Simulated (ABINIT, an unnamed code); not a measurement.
# Converging GW for PbBrCl (P4/nmm) in ABINIT, part 2 of 2

Aim: raise bands and screening cutoff together for PbBrCl (P4/nmm) and follow gap.

ABINIT 10.8.3; LDA and many-body steps on it, plane waves. Known limits of the many-body steps: not at the basis limit; no spin-orbit coupling; coarse k mesh.

So far. Step 3 (Screening, 2×2×1 mesh, 81 bands, screening to 62.6 eV): Local fields lower ε∞ by 12 %. On a Γ-centred mesh this coarse the value itself is usually too large, while a short band sum pulls it down. Step 4 (81 bands, 62.6 eV): The gap on the mesh goes from 3.64 eV to 5.54 eV, a correction of +1.90 eV.

### Step 6. 161 bands, 114.3 eV

This step: G0W0 on LDA, plane waves, norm-conserving pseudopotentials.

Input file run.abi:

```
acell 3*1.0 Angstrom
rprim 
  4.703055000000 0.000000000000 0.000000000000
  0.000000000000 4.703055000000 0.000000000000
  0.000000000000 0.000000000000 7.902407000000
ntypat 3
znucl 82 35 17
natom 6
typat 1 1 2 2 3 3
xred 
  0.500000000000 0.000000000000 0.766938000000
  0.000000000000 0.500000000000 0.233062000000
  0.000000000000 0.500000000000 0.635174000000
  0.500000000000 0.000000000000 0.364826000000
  0.000000000000 0.000000000000 0.000000000000
  0.500000000000 0.500000000000 0.000000000000
pp_dirpath "pseudos"
pseudos "Pb.upf, Br.upf, Cl.upf"
ecut 34
ngkpt 2 2 1
nshiftk 1
shiftk 0 0 0
kptopt 1
chksymbreak 0
istwfk *1
occopt 1
irdwfk 1
optdriver 4
nband 161
gwcalctyp 0
ecutsigx 34
symsigma 1
nkptgw 3
kptgw 
  0.5000000000 0.5000000000 0.0000000000
  0.5000000000 0.0000000000 0.0000000000
  0.0000000000 0.0000000000 0.0000000000
bdgw 
  45 48
  45 48
  44 49
ecuteps 4.2
irdscr 1
ppmodel 1
indata_prefix "in"
outdata_prefix "out"
tmpdata_prefix "tmp"
```

On the command line:

```
> OMP_NUM_THREADS=1 mpirun -n 4 abinit run.abi > log
```

Numbers of over 12 decimals in the logs are rounded to 6 here.

The program printed:

```text
.Version 10.8.3 of ABINIT. v10.8.2 released Aug 2026.

 Symmetries : space group P4/n m m (#129); Bravais tP (primitive tetrag.)
[... echo of the input left out ...]
== DATASET  1 ==================================================================
-   mpi_nproc: 4, omp_nthreads: 1 (-1 if OMP is not activated)

--- !DatasetInfo
iteration_state: {dtset: 1, }
dimensions: {natom: 6, nkpt: 3, mband: 161, nsppol: 1, nspinor: 1, nspden: 1, mpw: 11227, }
cutoff_energies: {ecut:  34.0, pawecutdg:  -1.0, }
electrons: {nelect:   9.20000000E+01, charge:   0.00000000E+00, occopt:   1.00000000E+00, tsmear:   1.00000000E-02, }

 SIGMA: Calculation of the GW corrections

 Based on a program developped by R.W. Godby, V. Olevano, G. Onida, and L. Reining.
 Incorporated in ABINIT by V. Olevano, G.-M. Rignanese, and M. Torrent.
.Using double precision arithmetic ; gwpc =  8

[... cell and pseudopotentials left out ...]
--------------------------------------------------------------------------------

 ==== K-mesh for the wavefunctions ====
 Number of points in the irreducible wedge :     3
[... list of points left out ...]
 Together with 16 symmetry operations and time-reversal symmetry
 yields     4 points in the full Brillouin Zone.

 ==== Q-mesh for screening function ====
 Number of points in the irreducible wedge :     3
[... list of points left out ...]
 Together with 16 symmetry operations and time-reversal symmetry
 yields     4 points in the full Brillouin Zone.

 vcoul_init : cutoff-mode = AUXILIARY_FUNCTION
 q-points for optical limit:   1
     1)      0.000010    0.000020    0.000030
 setmesh: FFT mesh size selected  =    48x   48x   80
          total number of points  =       184320

 Number of electrons calculated from density =   92.0000; Expected =   92.0000
[...]
Perturbative Calculation

--- !SelfEnergy_ee
iteration_state: {dtset: 1, }
kpoint     : [   0.500,    0.500,    0.000, ]
spin       : 1
KS_gap     :    4.315
QP_gap     :    6.151
Delta_QP_KS:    1.835
data: !SigmaeeData |
     Band     E0 <VxcDFT>   SigX SigC(E0)      Z dSigC/dE  Sig(E)    E-E0       E
       45   2.474 -15.003 -19.261   3.158   0.789  -0.267 -15.872  -0.869   1.605
       46   2.474 -15.003 -19.261   3.158   0.789  -0.267 -15.872  -0.869   1.605
       47   6.790 -12.424  -8.155  -3.085   0.816  -0.226 -11.458   0.966   7.756
[...]
--- !SelfEnergy_ee
iteration_state: {dtset: 1, }
kpoint     : [   0.500,    0.000,    0.000, ]
spin       : 1
KS_gap     :    3.748
QP_gap     :    5.420
Delta_QP_KS:    1.672
data: !SigmaeeData |
     Band     E0 <VxcDFT>   SigX SigC(E0)      Z dSigC/dE  Sig(E)    E-E0       E
[...]
--- !SelfEnergy_ee
iteration_state: {dtset: 1, }
kpoint     : [   0.000,    0.000,    0.000, ]
spin       : 1
KS_gap     :    4.347
QP_gap     :    6.139
Delta_QP_KS:    1.791
data: !SigmaeeData |
     Band     E0 <VxcDFT>   SigX SigC(E0)      Z dSigC/dE  Sig(E)    E-E0       E
[...]
48   6.504 -12.003  -7.677  -3.063   0.816  -0.225 -10.973   1.031   7.535
       49   6.504 -12.003  -7.677  -3.063   0.816  -0.225 -10.973   1.031   7.535

 New Fermi energy :        1.599215E-01 Ha ,    4.351685E+00 eV

 === QP Band Gaps ===
  >>>> For spin  1
   Minimum direct gap =   5.4196 [eV], located at k-point      :   0.5000  0.0000  0.0000
   Fundamental gap    =   5.4166 [eV], Top of valence bands at :   0.5000  0.5000  0.0000
                                       Bottom of conduction at :   0.5000  0.0000  0.0000

== END DATASET(S) ==============================================================
================================================================================

 -outvars: echo values of variables after computation  --------
           etotal      0.0000000000E+00
            nband         161
             nkpt           3
          spgroup         129
 [... the other variables as echoed above ...]

 Calculation completed.
```

This step gave:

* G0W0 gap on the points computed: 5.417 eV
* starting gap on the mesh: 3.637 eV
* k of the valence top: 0.5, 0.5, 0
* k of the conduction bottom: 0.5, 0, 0
* Z at the valence top: 0.789
* Z at the conduction bottom: 0.816
* least direct G0W0 gap on the computed points: 5.42 eV

Against G0W0 in ABINIT (2×2×1 mesh, 81 bands, screening to 62.6 eV, Godby-Needs plasmon pole), the gap moves by −0.123 eV.

### Step 7. Screening, 2×2×1 mesh, 330 bands, screening to 176.9 eV

This step: RPA screening on LDA, plane waves, norm-conserving pseudopotentials.

Edit run.abi of step 6 so:

```diff
@@ -27,19 +27,8 @@
 irdwfk 1
-optdriver 4
-nband 161
-gwcalctyp 0
-ecutsigx 34
-symsigma 1
-nkptgw 3
-kptgw 
-  0.5000000000 0.5000000000 0.0000000000
-  0.5000000000 0.0000000000 0.0000000000
-  0.0000000000 0.0000000000 0.0000000000
-bdgw 
-  45 48
-  45 48
-  44 49
-ecuteps 4.2
-irdscr 1
-ppmodel 1
+optdriver 3
+nband 330
+ecuteps 6.5
+inclvkb 2
+awtr 1
+symchi 1
 indata_prefix "in"
```

The program printed:

```text
.Version 10.8.3 of ABINIT. v10.8.2 released Aug 2026.

 Symmetries : space group P4/n m m (#129); Bravais tP (primitive tetrag.)
[... echo of the input left out ...]
== DATASET  1 ==================================================================
-   mpi_nproc: 4, omp_nthreads: 1 (-1 if OMP is not activated)

--- !DatasetInfo
iteration_state: {dtset: 1, }
dimensions: {natom: 6, nkpt: 3, mband: 330, nsppol: 1, nspinor: 1, nspden: 1, mpw: 11227, }
cutoff_energies: {ecut:  34.0, pawecutdg:  -1.0, }
[...]
--------------------------------------------------------------------------------
[... chi0 elements left out ...]
 For q-point:  0.000010 0.000020 0.000030
  dielectric constant =   5.9147
  dielectric constant without local fields =   6.8327

  Average fulfillment of the sum rule on Im[epsilon] for q-point    1 :     69.38  [%]
[... wings left out ...]
  q-point number  2        q = ( 0.500000, 0.000000, 0.000000) [r.l.u.]
--------------------------------------------------------------------------------
[... chi0 elements left out ...]
  Average fulfillment of the sum rule on Im[epsilon] for q-point    2 :     71.86  [%]

 [... 1 further q-points ...]
```

Numbers from this step:

* ε∞ with local fields, on this mesh, along the program's q direction: 5.915
* the same without local fields: 6.833
* plasma frequency: 26.94 eV
* plane waves in the screening matrix: 937

### Step 8. 330 bands, 176.9 eV

This step: G0W0 on LDA, plane waves, norm-conserving pseudopotentials.

Edit run.abi of step 7 so:

```diff
@@ -27,8 +27,19 @@
 irdwfk 1
-optdriver 3
+optdriver 4
 nband 330
+gwcalctyp 0
+ecutsigx 34
+symsigma 1
+nkptgw 3
+kptgw 
+  0.5000000000 0.5000000000 0.0000000000
+  0.5000000000 0.0000000000 0.0000000000
+  0.0000000000 0.0000000000 0.0000000000
+bdgw 
+  45 48
+  45 48
+  44 49
 ecuteps 6.5
-inclvkb 2
-awtr 1
-symchi 1
+irdscr 1
+ppmodel 1
 indata_prefix "in"
```

The program printed:

```text
.Version 10.8.3 of ABINIT. v10.8.2 released Aug 2026.

 Symmetries : space group P4/n m m (#129); Bravais tP (primitive tetrag.)
[... echo of the input left out ...]
== DATASET  1 ==================================================================
-   mpi_nproc: 4, omp_nthreads: 1 (-1 if OMP is not activated)

--- !DatasetInfo
iteration_state: {dtset: 1, }
dimensions: {natom: 6, nkpt: 3, mband: 330, nsppol: 1, nspinor: 1, nspden: 1, mpw: 11227, }
cutoff_energies: {ecut:  34.0, pawecutdg:  -1.0, }
[...]
Minimum direct gap =   5.4486 [eV], located at k-point      :   0.5000  0.0000  0.0000
   Fundamental gap    =   5.4426 [eV], Top of valence bands at :   0.5000  0.5000  0.0000
                                       Bottom of conduction at :   0.5000  0.0000  0.0000

== END DATASET(S) ==============================================================
================================================================================

 -outvars: echo values of variables after computation  --------
           etotal      0.0000000000E+00
            nband         330
             nkpt           3
          spgroup         129
 [... the other variables as echoed above ...]

 Calculation completed.
```

This step gave:

| Item | Value |
| --- | --- |
| G0W0 gap on the points computed | 5.442 eV |
| starting gap on the mesh | 3.637 eV |
| k of the valence top | 0.5, 0.5, 0 |
| k of the conduction bottom | 0.5, 0, 0 |
| least direct G0W0 gap on the computed points | 5.448 eV |

Against G0W0 in ABINIT (2×2×1 mesh, 161 bands, screening to 114.3 eV, Godby-Needs plasmon pole), the gap moves by +0.025 eV.

### Step 9. Side by side

```tsv
run	mesh	bands	screening cutoff (eV)	DFT gap (eV)	gap on the mesh (eV)	direct (eV)	ε∞ used
81 bands, 62.6 eV	2×2×1	81	62.6	3.637	5.540	5.540	5.91
161 bands, 114.3 eV	2×2×1	161	114.3	3.637	5.417	5.420	5.91
330 bands, 176.9 eV	2×2×1	330	176.9	3.637	5.442	5.448	5.91
```

### Step 10. What came out

- 81 bands, 62.6 eV: 5.540 eV
- 161 bands, 114.3 eV: 5.417 eV
- 330 bands, 176.9 eV: 5.442 eV
- known limits: not at the basis limit; no spin-orbit coupling; coarse k mesh

From the first rung to the last the gap moves by −0.10 eV. The gap turns back along the series, so no limit is drawn from it. A denser mesh or path gives a starting gap of 2.89 eV: the GW mesh misses a band edge, so its gaps are not the fundamental one. The 2×2×1 mesh is coarse for this cell, which bears on the long-range parts of exchange and screening. Where an edge is built on 6p states of lead, bismuth or thallium, scalar-relativistic gaps usually stand too wide, by a few tenths to over one eV. The many-body steps are scalar-relativistic: spin-orbit coupling is not in them.

[Paths, hosts, dates, memory and timing lines, banners, echoed tables and standing remarks are left out of the program output.]

[Logs are printed without paths, hosts, clocks, repeated set-up lines and the standing remarks that a program may print on its own settings, such as how far it seeks lower states.]

[Runs of the session that timed out or met a known fault of the program may be left out.]

[Hosts, paths, dates, database ids (printed as entryN), source tags and the programs' standing remarks are cut or masked in the printed files.]

[G0W0 gaps are taken among the corrected bands and points alone; a level outside them can change the order at an edge.]

[Where the unnamed code stands beside ABINIT at settings called matched, ABINIT's density can come from a denser mesh and the files from another edition; pairs whose starting gaps differed by over 0.03 eV were left out, so agreement reads better than it is.]
